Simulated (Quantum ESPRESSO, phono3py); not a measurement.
# SrCl2 (Fm-3m): thermal conductivity from displaced supercells, part 5 of 11

How well does the lattice of SrCl2 conduct heat, and how do the transport settings change the answer?

What experiment has found for this phase:
- thermal conductivity 2.3 W/m/K near room temperature (given in “Predicting the lattice thermal conductivity of solids by solving the Boltzmann transport equation: AFLOW - AAPL an automated, accurate and efficient framework”, 2017, arXiv:1611.05481)

Quantum ESPRESSO 7.5 and phono3py 4.10.0; DFT PBE, scalar-relativistic, plane waves, GBRV ultrasoft pseudopotentials (the session's first sound run).

So far. Step 4 (Self-consistent run): On a basis chosen for the relaxed cell the pressure is 0.004 GPa, small enough for phonons. Step 5 (Born charges and dielectric tensor): The Born charges sum to zero within 0.0012 e; the rest is removed before use. Acoustic frequencies in this log differ from zero by the error of the sum rule, which ph.x does not impose.

## (6) A displaced supercell, displacement 0.02 Å, order of constants 2

One atom (for the harmonic constants) or a pair of atoms (for the cubic ones) is moved by a few hundredths of an ångström; the forces on all atoms give a column of force constants. The threshold is tight because the forces are small.

System of this step: SrCl2. The structure is orthorhombic, space group Imm2 (No. 44). The conventional cell has a = 9.955 Å, b = 14.078 Å, c = 9.955 Å, α = 90.00°, β = 90.00°, γ = 90.00°. Nearest to Sr lie 8 Cl at 3.03 to 3.06 Å. Nearest to Sr lie 8 Cl at 3.05 Å. Nearest to Cl lie 4 Sr at 3.03 to 3.05 Å. Farther neighbours and most contacts between anions are not listed.

File disp-00001.in:

```
&CONTROL
  calculation = 'scf'
  prefix      = 'x'
  outdir      = './tmp'
  pseudo_dir  = './pseudo'
  tprnfor     = .true.
  disk_io     = 'none'
/
&SYSTEM
  ibrav       = 0
  nat         = 24
  ntyp        = 2
  ecutwfc     = 40.0
  ecutrho     = 240.0
  occupations = 'fixed'
  nbnd        = 98
/
&ELECTRONS
  conv_thr         = 1.0d-11
  mixing_beta      = 0.7
  electron_maxstep = 100
/
ATOMIC_SPECIES
 Sr     87.6200  Sr.upf
 Cl     35.4500  Cl.upf
CELL_PARAMETERS angstrom
     0.000000000    7.039245750    7.039245750
     7.039245750    0.000000000    7.039245750
     7.039245750    7.039245750    0.000000000
ATOMIC_POSITIONS crystal
 Sr     0.002009041   0.000000000   0.000000000
 Sr     0.500000000   0.000000000   0.000000000
 Sr     0.000000000   0.500000000   0.000000000
 Sr     0.500000000   0.500000000   0.000000000
 Sr     0.000000000   0.000000000   0.500000000
 Sr     0.500000000   0.000000000   0.500000000
 Sr     0.000000000   0.500000000   0.500000000
 Sr     0.500000000   0.500000000   0.500000000
 Cl     0.125000000   0.125000000   0.125000000
 Cl     0.625000000   0.125000000   0.125000000
 Cl     0.125000000   0.625000000   0.125000000
 Cl     0.625000000   0.625000000   0.125000000
 Cl     0.125000000   0.125000000   0.625000000
 Cl     0.625000000   0.125000000   0.625000000
 Cl     0.125000000   0.625000000   0.625000000
 Cl     0.625000000   0.625000000   0.625000000
 Cl     0.375000000   0.375000000   0.375000000
 Cl     0.875000000   0.375000000   0.375000000
 Cl     0.375000000   0.875000000   0.375000000
 Cl     0.875000000   0.875000000   0.375000000
 Cl     0.375000000   0.375000000   0.875000000
 Cl     0.875000000   0.375000000   0.875000000
 Cl     0.375000000   0.875000000   0.875000000
 Cl     0.875000000   0.875000000   0.875000000
K_POINTS automatic
 2 2 2 0 0 0
```

Started as:

```
$ OMP_NUM_THREADS=1 mpirun -n 4 pw.x -nk 4 -in disp-00001.in > disp-00001.out
```

What it wrote:

```text
[banner, memory and clock lines left out]
Program PWSCF v.7.5

     Message from routine setup:
     using ibrav=0 with symmetry is DISCOURAGED, use correct ibrav instead

     G-vector sticks info

     bravais-lattice index     =            0
     lattice parameter (alat)  =      18.8122  a.u.
     unit-cell volume          =    4707.6588 (a.u.)^3
     number of atoms/cell      =           24
     number of atomic types    =            2
     number of electrons       =       192.00
     number of Kohn-Sham states=           98
     kinetic-energy cutoff     =      40.0000  Ry
     charge density cutoff     =     240.0000  Ry
     scf convergence threshold =      1.0E-11
     mixing beta               =       0.7000
     number of iterations used =            8  plain     mixing
     Exchange-correlation=  SLA  PW   PBX  PBC
                           (   1   4   3   4   0   0   0)

     celldm(1)=  18.812218  celldm(2)=   0.000000  celldm(3)=   0.000000
     celldm(4)=   0.000000  celldm(5)=   0.000000  celldm(6)=   0.000000

     crystal axes: (cart. coord. in units of alat)
               a(1) = (   0.000000   0.707107   0.707107 )
               a(2) = (   0.707107   0.000000   0.707107 )
               a(3) = (   0.707107   0.707107   0.000000 )

     reciprocal axes: (cart. coord. in units 2 pi/alat)
               b(1) = ( -0.707107  0.707107  0.707107 )
               b(2) = (  0.707107 -0.707107  0.707107 )
               b(3) = (  0.707107  0.707107 -0.707107 )

     PseudoPot. # 1 for Sr read from file:
     ./pseudo/Sr.upf
     Pseudo is Ultrasoft + core correction, Zval = 10.0
     Using radial grid of  883 points,  6 beta functions with:
                l(1) =   0
                l(2) =   0
                l(3) =   1
                l(4) =   1
                l(5) =   2
                l(6) =   2
     Q(r) pseudized with  6 coefficients,  rinner =    1.400   1.400   1.400
                                                       1.400   1.400

     PseudoPot. # 2 for Cl read from file:
     ./pseudo/Cl.upf
     Pseudo is Ultrasoft + core correction, Zval =  7.0
     Using radial grid of  909 points,  6 beta functions with:
                l(1) =   0
                l(2) =   0
                l(3) =   1
                l(4) =   1
                l(5) =   2
                l(6) =   2
     Q(r) pseudized with  8 coefficients,  rinner =    1.300   1.300   1.300
                                                       1.300   1.300

     atomic species   valence    mass     pseudopotential
     Sr               10.00    87.62000     Sr( 1.00)
     Cl                7.00    35.45000     Cl( 1.00)

      4 Sym. Ops. (no inversion) found

   Cartesian axes

     site n.     atom                  positions (alat units)
         1        Sr     tau(   1) = (   0.0000000   0.0014206   0.0014206  )
         2        Sr     tau(   2) = (   0.0000000   0.3535534   0.3535534  )
         3        Sr     tau(   3) = (   0.3535534   0.0000000   0.3535534  )
         4        Sr     tau(   4) = (   0.3535534   0.3535534   0.7071068  )
         5        Sr     tau(   5) = (   0.3535534   0.3535534   0.0000000  )
         6        Sr     tau(   6) = (   0.3535534   0.7071068   0.3535534  )
         7        Sr     tau(   7) = (   0.7071068   0.3535534   0.3535534  )
         8        Sr     tau(   8) = (   0.7071068   0.7071068   0.7071068  )
         9        Cl     tau(   9) = (   0.1767767   0.1767767   0.1767767  )
        10        Cl     tau(  10) = (   0.1767767   0.5303301   0.5303301  )
        11        Cl     tau(  11) = (   0.5303301   0.1767767   0.5303301  )
        12        Cl     tau(  12) = (   0.5303301   0.5303301   0.8838835  )
        13        Cl     tau(  13) = (   0.5303301   0.5303301   0.1767767  )
        14        Cl     tau(  14) = (   0.5303301   0.8838835   0.5303301  )
        15        Cl     tau(  15) = (   0.8838835   0.5303301   0.5303301  )
        16        Cl     tau(  16) = (   0.8838835   0.8838835   0.8838835  )
        17        Cl     tau(  17) = (   0.5303301   0.5303301   0.5303301  )
        18        Cl     tau(  18) = (   0.5303301   0.8838835   0.8838835  )
        19        Cl     tau(  19) = (   0.8838835   0.5303301   0.8838835  )
        20        Cl     tau(  20) = (   0.8838835   0.8838835   1.2374369  )
        21        Cl     tau(  21) = (   0.8838835   0.8838835   0.5303301  )
        22        Cl     tau(  22) = (   0.8838835   1.2374369   0.8838835  )
        23        Cl     tau(  23) = (   1.2374369   0.8838835   0.8838835  )
        24        Cl     tau(  24) = (   1.2374369   1.2374369   1.2374369  )

     number of k points=     5
                       cart. coord. in units 2pi/alat
        k(    1) = (   0.0000000   0.0000000   0.0000000), wk =   0.2500000
        k(    2) = (  -0.3535534  -0.3535534   0.3535534), wk =   0.5000000
        k(    3) = (  -0.7071068   0.0000000   0.0000000), wk =   0.2500000
        k(    4) = (  -0.3535534  -0.3535534  -0.3535534), wk =   0.5000000
        k(    5) = (  -0.0000000  -0.7071068   0.0000000), wk =   0.5000000

     Dense  grid:   295701 G-vectors     FFT dimensions: (  96,  96,  96)

     Smooth grid:   161149 G-vectors     FFT dimensions: (  75,  75,  75)

     Check: negative core charge=   -0.000003

     Initial potential from superposition of free atoms

     starting charge     191.7306, renormalised to     192.0000

     negative rho (up, down):  7.581E-01 0.000E+00
     Starting wfcs are  168 randomized atomic wfcs

     per-process dynamical memory:   369.5 Mb

     Self-consistent Calculation

     iteration #  1     ecut=    40.00 Ry     beta= 0.70
     Davidson diagonalization with overlap
     ethr =  1.00E-02,  avg # of iterations =  2.2

     Threshold (ethr) on eigenvalues was too large:
     Diagonalizing with lowered threshold

     Davidson diagonalization with overlap
     ethr =  6.44E-04,  avg # of iterations =  1.0

     negative rho (up, down):  7.730E-01 0.000E+00

     total energy              =   -1097.83004624 Ry
     estimated scf accuracy    <       1.17309229 Ry

     iteration #  2     ecut=    40.00 Ry     beta= 0.70
     Davidson diagonalization with overlap
     ethr =  6.11E-04,  avg # of iterations =  3.0

     negative rho (up, down):  7.700E-01 0.000E+00

     total energy              =   -1098.19782981 Ry
     estimated scf accuracy    <       0.25734243 Ry

     iteration #  3     ecut=    40.00 Ry     beta= 0.70
     Davidson diagonalization with overlap
     ethr =  1.34E-04,  avg # of iterations =  2.0

     negative rho (up, down):  7.714E-01 0.000E+00

     total energy              =   -1098.23789237 Ry
     estimated scf accuracy    <       0.00730855 Ry

     iteration #  4     ecut=    40.00 Ry     beta= 0.70
     Davidson diagonalization with overlap
     ethr =  3.81E-06,  avg # of iterations =  7.8

     negative rho (up, down):  7.710E-01 0.000E+00

     total energy              =   -1098.24025304 Ry
     estimated scf accuracy    <       0.00158352 Ry

     iteration #  5     ecut=    40.00 Ry     beta= 0.70
     Davidson diagonalization with overlap
     ethr =  8.25E-07,  avg # of iterations =  2.0

     negative rho (up, down):  7.709E-01 0.000E+00

     total energy              =   -1098.24046970 Ry
     estimated scf accuracy    <       0.00005117 Ry

     iteration #  6     ecut=    40.00 Ry     beta= 0.70
     Davidson diagonalization with overlap
     ethr =  2.67E-08,  avg # of iterations =  5.0

     negative rho (up, down):  7.708E-01 0.000E+00

     total energy              =   -1098.24051049 Ry
     estimated scf accuracy    <       0.00001747 Ry

     iteration #  7     ecut=    40.00 Ry     beta= 0.70
     Davidson diagonalization with overlap
     ethr =  9.10E-09,  avg # of iterations =  2.0

     negative rho (up, down):  7.708E-01 0.000E+00

     total energy              =   -1098.24050952 Ry
     estimated scf accuracy    <       0.00000515 Ry

     iteration #  8     ecut=    40.00 Ry     beta= 0.70
     Davidson diagonalization with overlap
     ethr =  2.68E-09,  avg # of iterations =  2.0

     negative rho (up, down):  7.707E-01 0.000E+00

     total energy              =   -1098.24051069 Ry
     estimated scf accuracy    <       0.00000013 Ry

     iteration #  9     ecut=    40.00 Ry     beta= 0.70
     Davidson diagonalization with overlap
     ethr =  6.96E-11,  avg # of iterations =  6.0

     negative rho (up, down):  7.707E-01 0.000E+00

     total energy              =   -1098.24051086 Ry
     estimated scf accuracy    <          8.0E-09 Ry

     iteration # 10     ecut=    40.00 Ry     beta= 0.70
     Davidson diagonalization with overlap
     ethr =  4.14E-12,  avg # of iterations =  4.8

     negative rho (up, down):  7.707E-01 0.000E+00

     total energy              =   -1098.24051086 Ry
     estimated scf accuracy    <          9.2E-10 Ry

     iteration # 11     ecut=    40.00 Ry     beta= 0.70
     Davidson diagonalization with overlap
     ethr =  4.80E-13,  avg # of iterations =  3.6

     negative rho (up, down):  7.707E-01 0.000E+00

     total energy              =   -1098.24051086 Ry
     estimated scf accuracy    <          3.5E-10 Ry

     iteration # 12     ecut=    40.00 Ry     beta= 0.70
     Davidson diagonalization with overlap
     ethr =  1.83E-13,  avg # of iterations =  2.0

     negative rho (up, down):  7.707E-01 0.000E+00

     total energy              =   -1098.24051086 Ry
     estimated scf accuracy    <          2.0E-11 Ry

     iteration # 13     ecut=    40.00 Ry     beta= 0.70
     Davidson diagonalization with overlap
     ethr =  1.00E-13,  avg # of iterations =  2.0

     negative rho (up, down):  7.707E-01 0.000E+00

     End of self-consistent calculation

          k = 0.0000 0.0000 0.0000 ( 20107 PWs)   bands (ev):

   -30.0115 -30.0088 -30.0088 -30.0088 -30.0087 -30.0079 -30.0079 -30.0078
   -12.2934 -12.2933 -12.2933 -12.2399 -12.2399 -12.2398 -12.2398 -12.0240
   -12.0240 -12.0240 -12.0240 -12.0240 -12.0239 -12.0073 -12.0072 -12.0072
   -12.0072 -12.0072 -12.0072 -12.0072 -12.0072 -11.9951 -11.9951 -11.9951
   -10.3097  -9.9350  -9.9349  -9.9344  -9.9344  -9.7964  -9.7958  -9.7954
    -9.6290  -9.6286  -9.6285  -9.6049  -9.6049  -9.6044  -9.6042  -9.5149
     0.2665   0.2665   0.2666   0.8825   0.8827   0.8827   1.0999   1.0999
     1.1000   1.1000   1.1000   1.1001   1.4242   1.4245   1.4246   1.4248
     1.4249   1.4249   1.4249   1.4249   1.4660   1.4661   1.4661   1.4662
     1.6428   1.6429   1.6429   1.6432   1.9006   1.9006   1.9006   1.9006
     1.9007   1.9008   1.9008   1.9009   2.5305   2.5315   2.5317   2.5322
     2.5323   2.5323   2.5854   2.5857   2.5863   2.9086   2.9086   2.9088
     8.1482   8.4303

          k =-0.3536-0.3536 0.3536 ( 20142 PWs)   bands (ev):

   -30.0102 -30.0101 -30.0084 -30.0084 -30.0084 -30.0084 -30.0083 -30.0082
   -12.2208 -12.2207 -12.2203 -12.2203 -12.2201 -12.2200 -12.1324 -12.1324
   -12.0737 -12.0728 -12.0726 -12.0726 -12.0724 -12.0713 -12.0157 -12.0157
   -12.0156 -12.0156 -12.0156 -12.0156 -12.0012 -12.0012 -12.0012 -12.0011
[...]
9.2549   9.2552

          k =-0.7071 0.0000 0.0000 ( 20158 PWs)   bands (ev):

[...]
8.9503   8.9505

          k =-0.3536-0.3536-0.3536 ( 20142 PWs)   bands (ev):

[...]
9.2516   9.2584

          k =-0.0000-0.7071 0.0000 ( 20158 PWs)   bands (ev):

[...]
-9.9630  -9.9535  -9.8414  -9.8413  -9.8323  -9.8317  -9.7122  -9.7110
    -9.7026  -9.7019  -9.6892  -9.6878  -9.6784  -9.6780  -9.6645  -9.6518
     0.5386   0.5387   0.7706   0.7706   0.8134   0.8134   0.8253   0.8254
     0.9641   0.9642   0.9761   0.9762   1.2508   1.2607   1.2988   1.2994
     1.3010   1.3014   1.6091   1.6101   1.6114   1.6124   1.6939   1.6944
     1.6949   1.6952   1.7410   1.7430   1.7497   1.7515   1.7657   1.7765
     1.8921   1.8925   1.8929   1.8932   2.5856   2.5865   2.5978   2.5991
     2.6169   2.6173   2.6444   2.6446   2.6574   2.6576   2.8120   2.8123
     8.9501   8.9506

     highest occupied, lowest unoccupied level (ev):     2.9088    8.1482

!    total energy              =   -1098.24051086 Ry
     estimated scf accuracy    <          6.5E-13 Ry

     The total energy is the sum of the following terms:
     one-electron contribution =    -244.45829693 Ry
     hartree contribution      =     189.63245354 Ry
     xc contribution           =    -298.19634359 Ry
     ewald contribution        =    -745.21832389 Ry

     convergence has been achieved in  13 iterations

     negative rho (up, down):  7.707E-01 0.000E+00

     Forces acting on atoms (cartesian axes, Ry/au):

     atom    1 type  1   force =    -0.00000000   -0.00181724   -0.00181724
     atom    2 type  1   force =    -0.00000000    0.00058828    0.00058828
     atom    3 type  1   force =     0.00027859   -0.00032006    0.00030971
     atom    4 type  1   force =    -0.00027859    0.00030971   -0.00032006
     atom    5 type  1   force =     0.00027859    0.00030971   -0.00032006
     atom    6 type  1   force =    -0.00027859   -0.00032006    0.00030971
     atom    7 type  1   force =     0.00000000    0.00003109    0.00003109
     atom    8 type  1   force =    -0.00000000   -0.00003875   -0.00003875
     atom    9 type  2   force =     0.00014792    0.00027297    0.00027297
     atom   10 type  2   force =    -0.00011454    0.00023945    0.00023945
     atom   11 type  2   force =     0.00000095    0.00012358    0.00012663
     atom   12 type  2   force =     0.00000062   -0.00007522   -0.00007448
     atom   13 type  2   force =     0.00000095    0.00012663    0.00012358
     atom   14 type  2   force =     0.00000062   -0.00007448   -0.00007522
     atom   15 type  2   force =    -0.00008228    0.00000827    0.00000827
     atom   16 type  2   force =     0.00008318    0.00000746    0.00000746
     atom   17 type  2   force =     0.00008228    0.00000827    0.00000827
     atom   18 type  2   force =    -0.00008318    0.00000746    0.00000746
     atom   19 type  2   force =    -0.00000062   -0.00007522   -0.00007448
     atom   20 type  2   force =    -0.00000095    0.00012358    0.00012663
     atom   21 type  2   force =    -0.00000062   -0.00007448   -0.00007522
     atom   22 type  2   force =    -0.00000095    0.00012663    0.00012358
     atom   23 type  2   force =    -0.00014792    0.00027297    0.00027297
     atom   24 type  2   force =     0.00011454    0.00023945    0.00023945

     Total force =     0.003033     Total SCF correction =     0.000002
     Message from routine punch:
     Nothing written, as per user request (disk_io='none')
```

The job ended after 5.3 min (4 MPI ranks of Arm Neoverse V2, shared host; 19 min of CPU time).

This step gave:

* gap on the k-mesh: 5.239 eV

At this level the gap is 5.24 eV on the k-mesh of the self-consistent run, which can miss the band edges.

(Part 5 of 11 ends here.)

[Logs are printed without paths, hosts, clocks, repeated set-up lines and the standing remarks that a program may print on its own settings, such as how far it seeks lower states.]

[Hosts, paths, dates, database ids (printed as entryN), source tags and the programs' standing remarks are cut or masked in the printed files.]

[A step with changed settings may run another functional than the one named; its input shows which.]

[Of the runs on displaced cells, only some may be shown.]
